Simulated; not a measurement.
# Ge_Al in Al2O3 (R-3c), charge +1

Aim: the structure, spin and electronic states of Ge_Al in Al2O3 (R-3c) with charge +1. The model is a cell of 80 host atoms with 1 Al taken out and 1 Ge put in.

Calculated with an electronic-structure code; plane-wave PAW DFT, PBEsol; relaxation and single points of a defect supercell at fixed charge in a uniform background.

### Step 1. Set-up

The cell holds 80 atoms: 31 Al, 1 Ge and 48 O. Cell: a = 10.278 Å, b = 10.278 Å, c = 10.278 Å, α = 55.3°, β = 55.3°, γ = 55.3°. It derives from Al2O3 (space group R-3c). Nearest the centre at fractional (0.426, 0.426, 0.426): Ge2 at 0.00 Å, O49 at 1.86 Å, O20 at 1.86 Å, O26 at 1.86 Å, O47 at 1.97 Å, O25 at 1.97 Å, O18 at 1.97 Å, Al1 at 2.66 Å. The cell carries charge +1.

Coordinates:

```xyz
80
Lattice="4.7733 2.7559 8.6752 -4.7733 2.7559 8.6752 0.0000 -5.5117 8.6752" Properties=species:S:1:pos:R:3 pbc="T T T"
Al    0.0000    0.0000    8.4317
Ge    0.0000    0.0000   11.0876
Al    0.0000    0.0000    1.9253
Al    0.0000    0.0000    4.5811
O     0.9268   -1.3779    5.4220
O     1.6567    0.1137    7.5908
O    -1.6567   -0.1137    5.4220
O     0.7299    1.4916    5.4220
O    -0.7299   -1.4916    7.5908
O    -0.9268    1.3779    7.5908
Al    0.0000   -2.7559   12.7694
Al    0.0000   -2.7559   15.4252
Al    0.0000   -2.7559    6.2629
Al    0.0000   -2.7559    8.9188
O     0.9268   -4.1338    9.7597
O     1.6567   -2.6422   11.9285
O    -1.6567   -2.8696    9.7597
O     0.7299   -1.2642    9.7597
O    -0.7299   -4.2475   11.9285
O    -0.9268   -1.3779   11.9285
Al   -2.3867    1.3779   12.7694
Al   -2.3867    1.3779   15.4252
Al   -2.3867    1.3779    6.2629
Al   -2.3867    1.3779    8.9188
O    -1.4598    0.0000    9.7597
O    -0.7299    1.4916   11.9285
O    -4.0434    1.2642    9.7597
O    -1.6567    2.8696    9.7597
O    -3.1166   -0.1137   11.9285
O    -3.3135    2.7559   11.9285
Al   -2.3867   -1.3779   17.1070
Al   -2.3867   -1.3779   19.7628
Al   -2.3867   -1.3779   10.6005
Al   -2.3867   -1.3779   13.2564
O    -1.4598   -2.7559   14.0973
O    -0.7299   -1.2642   16.2661
O    -4.0434   -1.4916   14.0973
O    -1.6567    0.1137   14.0973
O    -3.1166   -2.8696   16.2661
O    -3.3135    0.0000   16.2661
Al    2.3867    1.3779   12.7694
Al    2.3867    1.3779   15.4252
Al    2.3867    1.3779    6.2629
Al    2.3867    1.3779    8.9188
O     3.3135    0.0000    9.7597
O     4.0434    1.4916   11.9285
O     0.7299    1.2642    9.7597
O     3.1166    2.8696    9.7597
O     1.6567   -0.1137   11.9285
O     1.4598    2.7559   11.9285
Al    2.3867   -1.3779   17.1070
Al    2.3867   -1.3779   19.7628
Al    2.3867   -1.3779   10.6005
Al    2.3867   -1.3779   13.2564
O     3.3135   -2.7559   14.0973
O     4.0434   -1.2642   16.2661
O     0.7299   -1.4916   14.0973
O     3.1166    0.1137   14.0973
O     1.6567   -2.8696   16.2661
O     1.4598    0.0000   16.2661
Al    0.0000    2.7559   17.1070
Al    0.0000    2.7559   19.7628
Al    0.0000    2.7559   10.6005
Al    0.0000    2.7559   13.2564
O     0.9268    1.3779   14.0973
O     1.6567    2.8696   16.2661
O    -1.6567    2.6422   14.0973
O     0.7299    4.2475   14.0973
O    -0.7299    1.2642   16.2661
O    -0.9268    4.1338   16.2661
Al    0.0000    0.0000   21.4446
Al    0.0000    0.0000   24.1004
Al    0.0000    0.0000   14.9382
Al    0.0000    0.0000   17.5940
O     0.9268   -1.3779   18.4349
O     1.6567    0.1137   20.6037
O    -1.6567   -0.1137   18.4349
O     0.7299    1.4916   18.4349
O    -0.7299   -1.4916   20.6037
O    -0.9268    1.3779   20.6037
```

The host's dielectric constants go in as inputs: (3.29, 3.29, 3.26) for the electrons alone, (9.66, 9.66, 11.75) with the ions, from a response run on this crystal (DFPT, PBEsol) at that run's own cell.

The cell's shortest repeat is 9.5 Å.

### Step 2. Relaxing the atoms, PBEsol

Each atom starts 0.05 Å or so off its site in a random direction: a symmetric start keeps its symmetry, and would miss off-centre moves and Jahn–Teller distortions. Forces are taken at one point at (¼, ¼, ¼). The cell holds 1 electron fewer than the neutral one, with a uniform background that keeps it neutral on the whole.

The input, qp1.relax/input.yaml:

```yaml
crystal:
  lattice:
    - [2.38665266, 1.37793456, 4.33762254]
    - [-2.38665266, 1.37793456, 4.33762254]
    - [0.0, -2.75586912, 4.33762254]
  atoms:
    - { symbol: Al, position: [0.6479532, 0.6479532, 0.6479532] }
    - { symbol: Al, position: [0.8520468, 0.8520468, 0.8520468] }
    - { symbol: Al, position: [0.1479532, 0.1479532, 0.1479532] }
    - { symbol: Al, position: [0.3520468, 0.3520468, 0.3520468] }
    - { symbol: O, position: [0.44416831, 0.05583169, 0.75] }
    - { symbol: O, position: [0.94416831, 0.25, 0.55583169] }
    - { symbol: O, position: [0.05583169, 0.75, 0.44416831] }
    - { symbol: O, position: [0.75, 0.44416831, 0.05583169] }
    - { symbol: O, position: [0.25, 0.55583169, 0.94416831] }
    - { symbol: O, position: [0.55583169, 0.94416831, 0.25] }
  supercell: [2, 2, 2]
  defects: [{ substitution: { at: 1, symbol: Ge } }]
total_charge: 1
basis:
  ecutwfc: 420
  xc_grid: 2
hamiltonian:
  xc: pbesol
  pseudopotentials: { kind: paw, paw: { folder: soft_1 }, xc_functional: pbe }
kpoints:
  mp_grid: { grid: [1, 1, 1], shift: [0.25, 0.25, 0.25] }
scf:
  occupations: { method: fixed }
  max_iter: 100
output:
  forces: true
  charged_corrections: { epsilon: [3.29, 3.29, 3.26], static_epsilon: [9.66, 9.66, 11.75] }
relax:
  f_tol: 0.02
  max_steps: 80
  random_displacement: { amplitude: 0.05, seed: 7695 }
checkpoint:
  write: "../qp1.relax.run"
  compress: false
  write_wavefunctions: true
  write_every: 100000
```

The run is started by

```
$ dft run input.yaml --threads 4 --pin off --max-ram 7536MiB --backend cpu --events-out ev --progress --plain --runs-dir out
```

Numbers of over 12 decimals in the logs are rounded to 6 here.

The log of the run:

```text
[... repeated set-up lines and file paths are left out, and long positions are rounded to six places ...]
Engine: dft, aarch64-unknown-linux-gnu
Pseudopotentials: kind: paw
Pseudopotential: Al, paw, valence charge 3, recommended cutoff 420 eV (normal), soft_1/Al.paw
Pseudopotential: Ge, paw, valence charge 14, recommended cutoff 420 eV (normal), soft_1/Ge.paw
Pseudopotential: O, paw, valence charge 6, recommended cutoff 420 eV (normal), soft_1/O.paw
Functional definition: PBEsol
  exchange = pbesol_x
  correlation = pbesol_c
Crystal: 80 atoms, lattice volume = 684.717 Å³
Basis set: ecut = 420 eV, 13355 PW (Γ), exchange–correlation on 144×144×144 points (8 copies of the dense FFT grid, shifted against one another)
Bands: 277, of which v1, the nominal top of the filled ones, is band 197 counted from 1 (196 counted from 0)
Symmetry: 1 space group operations
k-points: 1
Non-local potential: Al, projectors of the file, l = 0: 2, l = 1: 2, l = 2: 1
Non-local potential: Ge, projectors of the file, l = 0: 2, l = 1: 2, l = 2: 3, l = 3: 1
Non-local potential: O, projectors of the file, l = 0: 2, l = 1: 2, l = 2: 1
PAW form: soft (Blöchl's): semilocal exchange-correlation on the pseudo side does not see the compensation charge
PAW frozen core: Al, regenerated for the run's functional, and the local potential with it (the file was generated under x = pbe(κ = 0.804, μ = 0.219515), c = pbe(β = 0.066725))
PAW frozen core: Ge, regenerated for the run's functional, and the local potential with it (the file was generated under x = pbe(κ = 0.804, μ = 0.219515), c = pbe(β = 0.066725))
PAW frozen core: O, regenerated for the run's functional, and the local potential with it (the file was generated under x = pbe(κ = 0.804, μ = 0.219515), c = pbe(β = 0.066725))
PAW one-centre angular grid: Al, 110 points (default); XC on 64 Gauss nodes
PAW one-centre angular grid: Ge, 590 points (default); XC on 64 Gauss nodes
PAW one-centre angular grid: O, 110 points (default); XC on 64 Gauss nodes
Initial density: superposition of atomic densities (chi_scale 0.1, normalization cell, long waves kept (reshape's long-wave potential 0.34 eV rms))
Initial wavefunctions: pseudopotential atomic-orbital guess
Functional: x = pbesol(κ = 0.804, μ = 0.123457), c = pbesol(β = 0.046)
SCF iter   1: F=—  HF=-47592.288724 eV  |F-HF|=—  |Δ(HF+E_count)|=         —  Δρ=1.23e-1  dr2=9.57e1  ethr=3.10e-3  ⟨swp⟩=5.0  Hψ=883  notcnv=0  defer=78
preconditioner: auto → Resta (q_TF=auto, 2.488 Å⁻¹)  ε∞=3.3  [insulator: Δε(μ)=4.850 eV  Ē_g=18.270 eV  n_scr=174 (ndim 8)  ℏωp=27.8 eV  f_vac=0.000  ε∞_Penn≈3.3]
SCF iter   2: F=—  HF=-47565.907274 eV  |F-HF|=—  |Δ(HF+E_count)|=    2.64e1  Δρ=4.36e-2  dr2=6.76e0  ethr=3.10e-3  ⟨swp⟩=3.0  Hψ=490  notcnv=0  defer=78
SCF iter   3: F=—  HF=-47564.248449 eV  |F-HF|=—  |Δ(HF+E_count)|=    1.66e0  Δρ=2.10e-2  dr2=1.77e0  ethr=1.72e-3  ⟨swp⟩=3.0  Hψ=350  notcnv=0  defer=78
SCF iter   4: F=—  HF=-47563.894093 eV  |F-HF|=—  |Δ(HF+E_count)|=   3.54e-1  Δρ=1.91e-3  dr2=1.47e-2  ethr=4.50e-4  ⟨swp⟩=3.0  Hψ=404  notcnv=0  defer=78
SCF iter   5: F=—  HF=-47563.898532 eV  |F-HF|=—  |Δ(HF+E_count)|=   4.44e-3  Δρ=1.05e-3  dr2=4.84e-3  ethr=3.73e-6  ⟨swp⟩=3.0  Hψ=404  notcnv=0  defer=78
SCF iter   6: F=—  HF=-47563.898925 eV  |F-HF|=—  |Δ(HF+E_count)|=   3.93e-4  Δρ=3.50e-4  dr2=5.94e-4  ethr=1.23e-6  ⟨swp⟩=2.0  Hψ=476  notcnv=0  defer=78
SCF iter   7: F=—  HF=-47563.898986 eV  |F-HF|=—  |Δ(HF+E_count)|=   6.14e-5  Δρ=1.29e-4  dr2=9.86e-5  ethr=1.51e-7  ⟨swp⟩=2.0  Hψ=401  notcnv=0  defer=78
SCF iter   8: F=-47563.899006 eV  HF=-47563.899005 eV  |F-HF|=9.37e-7  |Δ(HF+E_count)|=   1.88e-5  Δρ=2.73e-5  dr2=5.83e-6  ethr=2.54e-9  ⟨swp⟩=3.0  Hψ=858  notcnv=0
SCF 1 converged in 8 iterations: F = -47563.899006 eV  dr2 = 5.83e-6
  greatest PAW one-centre occupation: 0.999 electrons in one spin orbital (limit 2), on the Ge atom at site 1 (counted from 0), in its partial waves of l = 2
relax step   1: F+E_penalty+E_count = -47563.89900610 eV  Δ(F+E_penalty+E_count) = +0.000e0 eV  max|allowed force component| = 2.594e0 eV/Å  Δτ_max = 0.0000 Å  (8 SCF iters, dr2 threshold 1.00e-5 eV, accepted)
[... the SCF cycles and remarks between the steps are left out from here to the last step ...]
relax step   2: F+E_penalty+E_count = -47565.23024029 eV  Δ(F+E_penalty+E_count) = -1.331e0 eV  max|allowed force component| = 1.532e0 eV/Å  Δτ_max = 0.0441 Å  (6 SCF iters, dr2 threshold 1.00e-4 eV, accepted)
relax step   3: F+E_penalty+E_count = -47565.93797200 eV  Δ(F+E_penalty+E_count) = -7.077e-1 eV  max|allowed force component| = 6.201e-2 eV/Å  Δτ_max = 0.0559 Å  (5 SCF iters, dr2 threshold 1.00e-4 eV, accepted)
relax step   4: F+E_penalty+E_count = -47565.93799337 eV  Δ(F+E_penalty+E_count) = -2.137e-5 eV  max|allowed force component| = 6.130e-2 eV/Å  Δτ_max = 0.0000 Å  (5 SCF iters, accepted)
SCF iter   1: F=—  HF=-47565.939174 eV  |F-HF|=—  |Δ(HF+E_count)|=         —  Δρ=3.53e-4  dr2=6.38e-4  ethr=1.87e-6  ⟨swp⟩=5.0  Hψ=539  notcnv=0  defer=78
SCF iter   2: F=—  HF=-47565.938991 eV  |F-HF|=—  |Δ(HF+E_count)|=   1.83e-4  Δρ=1.67e-4  dr2=1.50e-4  ethr=1.62e-7  ⟨swp⟩=3.0  Hψ=434  notcnv=0  defer=78
SCF iter   3: F=—  HF=-47565.938941 eV  |F-HF|=—  |Δ(HF+E_count)|=   4.98e-5  Δρ=4.67e-5  dr2=1.03e-5  ethr=3.80e-8  ⟨swp⟩=2.0  Hψ=398  notcnv=0  defer=77
SCF iter   4: F=—  HF=-47565.939418 eV  |F-HF|=—  |Δ(HF+E_count)|=   4.76e-4  Δρ=1.58e-5  dr2=1.06e-6  ethr=2.62e-9  ⟨swp⟩=2.0  Hψ=398  notcnv=0  defer=76
SCF iter   5: F=-47565.939417 eV  HF=-47565.939417 eV  |F-HF|=7.22e-8  |Δ(HF+E_count)|=   6.27e-8  Δρ=4.05e-6  dr2=8.62e-8  ethr=2.54e-11  ⟨swp⟩=3.0  Hψ=887  notcnv=0
SCF 5 converged in 5 iterations: F = -47565.939417 eV  dr2 = 8.62e-8
relax step   5: F+E_penalty+E_count = -47565.93941737 eV  Δ(F+E_penalty+E_count) = -1.424e-3 eV  max|allowed force component| = 9.226e-3 eV/Å  Δτ_max = 0.0044 Å  (5 SCF iters, accepted)
NSCF: frozen V_eff on 1 k-points
the band table was solved once a step of the walk had ended and its energy, with any forces and stress, was formed, with the checks that follow a solve (1441 applications of the Hamiltonian). They found nothing against the state; [...]
SCF converged after 5 iterations
Free energy (F): -47565.939417 eV
Harris-Foulkes:  -47565.939417 eV  (|F-HF|=7.22e-8)
Internal energy: -47565.939417 eV  (E = F + TS)
E sigma→0 (E₀):  -47565.939417 eV
Fermi energy:    7.599119 eV
--- Per-component energies (eV) ---
  E_band       = 333.291931
  E_kinetic    = 9142.427541
  E_local      = -18485.991122  (includes V_loc(G=0)·N_el)
  E_nonlocal   = 3043.712149
  E_hartree    = 7297.925918
  E_xc         = -4700.348493
  E_vxc        = -5433.462751  (∫ρ·V_xc dr)
  E_paw        = -23703.007953  (= ΣΔE_a)
  E_vpaw       = -2529.298080  (= ΣTr[D̂ρ^β])
  E_aug_tail   = 0.038040  (compensation charges beyond the density's cutoff)
  E_ewald      = -20163.900567
  E_core_change = 3.205069  (= ΣΔE_core)
  E_smearing   = -0.000000  (= −TS)
  E_closure    = 0.000000  (closes the sum)
  E_deformation_potential = 18.661734  (in the stress; not in F)
  Σ components = -47565.939417   (vs F -47565.939417, Δ=0.00e0)
--- Forces (eV/Å), atoms counted from 1 ---
  atom   1  Al    -0.00010476    -0.00071962     0.00805404
  atom   2  Ge     0.00030898    -0.00040010     0.00910362
  [... 15 atoms left out ...]
  atom  18  O      0.00336107    -0.00440961    -0.00134505
  [... 1 atom left out ...]
  atom  20  O      0.00550118     0.00656859    -0.00209122
  [... 4 atoms left out ...]
  atom  25  O     -0.00404251    -0.00052818    -0.00226986
  atom  26  O      0.00324380    -0.00875867    -0.00132400
  [... 20 atoms left out ...]
  atom  47  O      0.00239799     0.00455287    -0.00266415
  [... 1 atom left out ...]
  atom  49  O     -0.00922549     0.00147379    -0.00122087
  [... 3 atoms left out ...]
  atom  53  Al    -0.00052055     0.00095488    -0.00124387
  [... 9 atoms left out ...]
  atom  63  Al     0.00015799    -0.00053481    -0.00025034
  [... 17 atoms left out ...]
  max |Σ_I F_I| component: 1.29e-4 eV/Å
--- Charged-cell corrections in eV (Makov–Payne, q = +1.000 e, ε = [9.660, 9.660, 11.750]) ---
  F (periodic)     = -47565.939417  (uncorrected; the corrections below are reported, never added to it)
  E_corr1          = +0.228800  (monopole, q²α_M/2ε̄L, of the cell on which ε is isotropic)
  F Makov-Payne    = -47565.710618  (F + E_corr1; no measured alignment; for a localised charge, not one spread in a band: unchecked)
  no potential alignment in this run, which stands beside a crystal: run the host's input off dft write-host-input, and read the two finished runs by dft place-levels (neither reads a slab, a wire or a sheet, whose cell leaves a vacuum)
--- Band table (eV) ---
  k-point 0: bands = ["-16.0159", "-16.0158", "-15.8346", "-15.8042", [... 269 left out ...] "20.5836", "20.6383", "20.6715", "20.7297"]
--- Relaxed structure (5 steps of the walk, 5 accepted, 0 SCFs on fresh bases) ---
  F+E_penalty+E_count = -47565.93941737 eV   max|allowed force component| = 9.226e-3 eV/Å
  atoms:
    - { symbol: Al, position: [0.321114, 0.322100, 0.321295] }
    - { symbol: Ge, position: [0.425130, 0.426111, 0.425313] }
    [... 15 atoms left out ...]
    - { symbol: O, position: [0.376442, 0.221985, 0.526253] }
    [... 1 atom left out ...]
    - { symbol: O, position: [0.278426, 0.469957, 0.624611] }
    [... 4 atoms left out ...]
    - { symbol: O, position: [0.220993, 0.527068, 0.376630] }
    - { symbol: O, position: [0.468982, 0.625409, 0.278595] }
    [... 20 atoms left out ...]
    - { symbol: O, position: [0.526073, 0.377430, 0.221185] }
    [... 1 atom left out ...]
    - { symbol: O, position: [0.624436, 0.279391, 0.469157] }
    [... 3 atoms left out ...]
    - { symbol: Al, position: [0.576112, 0.068667, 0.576124] }
    [... 9 atoms left out ...]
    - { symbol: Al, position: [0.575936, 0.577091, 0.067867] }
    [... 17 atoms left out ...]
```

Wall time 50 s (4 threads of Arm Neoverse V1, shared host); peak memory 1.4 GiB.

Step by step:

| step | energy less that of the first step (eV) | largest force component (eV/Å) |
| --- | --- | --- |
| 1 | 0.0000 | 2.5943 |
| 2 | -1.3312 | 1.5323 |
| 3 | -2.0390 | 0.0620 |
| 4 | -2.0390 | 0.0613 |
| 5 | -2.0404 | 0.0092 |

The atoms that moved most (Å, from the sites as typed, ahead of the random displacement, the mean shift of all atoms taken out):

| atom | dx | dy | dz | length |
| --- | --- | --- | --- | --- |
| Al1 | 0.000 | 0.000 | -0.061 | 0.061 |
| Al33 | -0.039 | -0.024 | -0.005 | 0.046 |
| Al63 | -0.001 | 0.046 | -0.006 | 0.046 |
| Al53 | 0.040 | -0.022 | -0.005 | 0.046 |
| Al41 | 0.010 | 0.025 | 0.017 | 0.032 |
| Al11 | 0.017 | -0.021 | 0.017 | 0.032 |
| Al21 | -0.027 | -0.004 | 0.017 | 0.032 |
| Al54 | 0.009 | -0.017 | 0.022 | 0.029 |

The largest force component ends at 0.0092 eV/Å, within the tolerance of 0.02 eV/Å. The energy fell by 2.04 eV, counted from the randomly displaced start.

Neighbours of Ge2 at the end:

| atom | distance (Å) |
| --- | --- |
| O20 | 1.854 |
| O26 | 1.854 |
| O49 | 1.854 |
| O47 | 1.964 |
| O18 | 1.964 |
| O25 | 1.964 |
| Al1 | 2.707 |
| Al53 | 2.843 |
| Al63 | 2.843 |
| Al33 | 2.843 |

(Part 1 of 2 ends here.)

[Logs are printed without paths, hosts, clocks, repeated set-up lines and the standing remarks that a program may print on its own settings, such as how far it seeks lower states.]

[Hosts, paths, dates, database ids (printed as entryN), source tags and the programs' standing remarks are cut or masked in the printed files.]

[A defect's name tells the site on which it was built; relaxed atoms can leave that site.]

[For some hosts the program warned that the k-mesh of the response run may be too coarse for force constants and the static dielectric constant; such warnings are not shown here.]
